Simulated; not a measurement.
# Elastic response of glassy 76Al2O3-24P2O5 (mol %) (137 atoms): runs compared

How stiff is glassy 76Al2O3-24P2O5 (mol %) (137 atoms), and how do its levels respond to strain?

Computed with an electronic-structure code: Kohn-Sham DFT, PBE, PAW (set soft_2), plane waves.

## Step 1: The cell as built

The cell holds 137 atoms: 38 Al, 12 P and 87 O. Its edges and angles: a = 11.638 Å, b = 11.638 Å, c = 11.638 Å, α = 90.0°, β = 90.0°, γ = 90.0°. 137 atoms (38 Al, 12 P, 87 O) placed at random at 2.77 g/cm³, melted at 4000 K for 10 ps at fixed volume with the Morse and Coulomb pair potential with partial charges (Pedone, Malavasi, Menziani, Cormack and Segre, J. Phys. Chem. B 110, 11780 (2006)). Quenched from 4000 K to 300 K at 50 K/ps and fixed volume, held 10 ps at zero pressure.

Limits known from the start: The quench rate of 50 K/ps far exceeds what a furnace or splat quench reaches, so expect more defects and frozen-in strain than in a real sample. The network of bonds at the start is that of the classical potential that made the cell, and needn't be the one that DFT or experiment would give. Sampling is at Γ alone.

## Step 2: The reference run

The reference is a single point at the end of the relaxation.

Every strained cell starts from the geometry of this run, and its atoms are relaxed with the cell held.

Its input, with most atom lines left out:

```yaml
crystal:
  lattice:
    - [11.94958, 0.23026, -0.2173]
    - [0.23026, 11.73267, 0.07915]
    - [-0.2173, 0.07915, 11.90486]
  atoms:
    - { symbol: Al, position: [0.72626, 0.14841, 0.40137] }
    - { symbol: Al, position: [0.88019, 0.00864, 0.57258] }
    - { symbol: Al, position: [0.09634, 0.40576, 0.3327] }
    - { symbol: Al, position: [0.61396, 0.32782, 0.55598] }
    - { symbol: Al, position: [0.82433, 0.48694, 0.57993] }
    - { symbol: Al, position: [0.11443, 0.06057, 0.1558] }
    - { symbol: Al, position: [0.09727, 0.04919, 0.71199] }
    [... atom lines 8 to 137 left out ...]
kpoints:
  mp_grid: { grid: [1, 1, 1] }
hamiltonian:
  xc: pbe
scf:
  occupations: { method: fixed }
output:
  forces: true
  stress: true
  populations: intrinsic
  dos:
    method: { smearing: { sigma: 0.1 } }
    de: 0.1
    projected: { site_lists: { Al: [Al], O: [O], P: [P] } }
  eigenvalues: true
  write_density: true
  write_potential: true
  volumetric_format: npy
```

| Property | Result |
| --- | --- |
| free energy per atom | -576.7111 eV/atom |
| r.m.s. force component | 0.00179 eV/Å |
| pressure | 0.0005768 GPa |

Filled and empty levels are parted by 3.82 eV (at Γ alone); a semilocal functional tends to put such gaps too low. In a disordered cell it changes from sample to sample, and tail or defect levels can set it.

## Step 3: The runs

Each row is one run, on 4 threads of Intel Xeon Platinum 8488C (Sapphire Rapids), shared host. The free energy is the program's total, comparable only between runs with the same functional, potentials and atoms.

| run | atoms | outcome | ionic steps, all passes | free energy (eV) | time | host memory (GiB) |
| --- | --- | --- | --- | --- | --- | --- |
| Single point at the start | 137 | converged | - | -78997.924 | 13 s | 2.1 |
| Cell and atoms relaxed | 137 | converged | 26 | -79009.415 | 4.7 min | 2.2 |
| Single point at the relaxed geometry | 137 | converged | - | -79009.415 | 24 s | 2.5 |
| Volume -3 % | 137 | converged | 16 | -79009.602 | 4.2 min | 2.4 |
| Volume +3 % | 137 | converged | 13 | -79009.344 | 3.8 min | 2.5 |
| Volume -6 % | 137 | converged | 10 | -79008.326 | 2.4 min | 2.4 |
| Volume +6 % | 137 | converged | 11 | -79008.708 | 3.1 min | 2.7 |
| Volume -10 % | 137 | converged | 15 | -79006.251 | 3.7 min | 2.3 |
| Stretched by 1 % along x | 137 | converged | 5 | -79009.344 | 81 s | 2.5 |
| Compressed by 1 % along x | 137 | converged | 5 | -79009.341 | 73 s | 2.4 |
| Sheared by 2 % in xy | 137 | converged | 5 | -79009.317 | 91 s | 2.5 |

In some runs the program notes that the SCF threshold is loose for the stress.

## Step 4: Pressure against volume

Atoms are relaxed at each volume, in the scaled cell.

| volume change (%) | volume (Å³/atom) | energy change (meV/atom) | pressure (GPa) | largest move on relaxing (Å) | bonds | gap (eV) |
| --- | --- | --- | --- | --- | --- | --- |
| -10 | 10.956 | 23.09 | 7.08 | 1.09 | 224 | 4.31 |
| -6 | 11.443 | 7.95 | 5.06 | 0.91 | 218 | 4.00 |
| -3 | 11.809 | -1.37 | 2.47 | 0.94 | 217 | 3.87 |
| +0 | 12.174 | 0.00 | 0.00 | - | 217 | 3.82 |
| +3 | 12.539 | 0.51 | -1.10 | 0.81 | 213 | 3.50 |
| +6 | 12.904 | 5.16 | -2.90 | 0.93 | 211 | 3.38 |

## Step 5: Uniaxial strain and shear

Stress (GPa, compression positive) less that of the relaxed cell, atoms relaxed:

| strain | xx | yy | zz | xy | energy change (meV/atom) |
| --- | --- | --- | --- | --- | --- |
| stretched by 1 % along x | -1.435 | -0.518 | -0.401 | 0.011 | 0.51 |
| compressed by 1 % along x | 1.511 | 0.552 | 0.454 | -0.026 | 0.54 |
| sheared by 2 % in xy | 0.015 | -0.319 | -0.070 | -0.932 | 0.71 |

## Step 6: What came out

The bulk modulus, from the slope of pressure against ln V over the three points nearest the relaxed volume, is 59.5 GPa; between neighbouring points the slope runs 46, 83, 81, 37 and 63 GPa from the smallest volume up, without a steady fall, so no pressure derivative is given, and the cell yields more easily when compressed beyond -6 %. The count of bonds runs from 211 to 224 over the series, so at some points contacts cross the cutoffs. At -10 %, -6 %, -3 %, +3 % and +6 % some atom moved by over 0.5 Å on relaxing, so those points may sit in another local minimum. At -3 % the energy lies below that of a less strained cell, so the structure found a lower minimum there. The curvature of the energy over the same three points gives -12.5 GPa instead, so stress and energy disagree and the modulus is uncertain by that much. The gap goes from 4.31 eV at the smallest volume to 3.38 eV at the largest, -5.6 eV per unit of ln V by a straight line, on the run's k-points. In the Cartesian axes of the cell, finite differences give C11 = 147, C12 = 53.5, C13 = 42.8 and C66 = 46.6 GPa (the shear of 2 % is the engineering strain, εxy = 0.01). The mean of C11, C12 and C13, which equals the bulk modulus in a cubic or isotropic solid, is 81.2 GPa: it lies 37 % over the bulk modulus from the volumes. For an isotropic solid C66 would equal (C11 − C12)/2 = 46.9 GPa; so small a sample needn't be isotropic, and C66 rests on one shear. With the bulk modulus and C66 as K and G, Young's modulus would be about 111 GPa and Poisson's ratio 0.19.

**Limits.** Strains are finite and relaxations stop at the force tolerance of the input, which can leave moduli too stiff; they are those of a static cell at zero temperature. Volumes are changed with the cell's shape held, so in an anisotropic solid the modulus lies over the one under free hydrostatic load. The program notes that the SCF threshold of the relaxations is loose for the stress.

The DFT runs together took 27 min of wall time.

[Logs are printed without paths, hosts, clocks, repeated set-up lines and the standing remarks that a program may print on its own settings, such as how far it seeks lower states.]

[Hosts, paths, dates, database ids (printed as entryN), source tags and the programs' standing remarks are cut or masked in the printed files.]
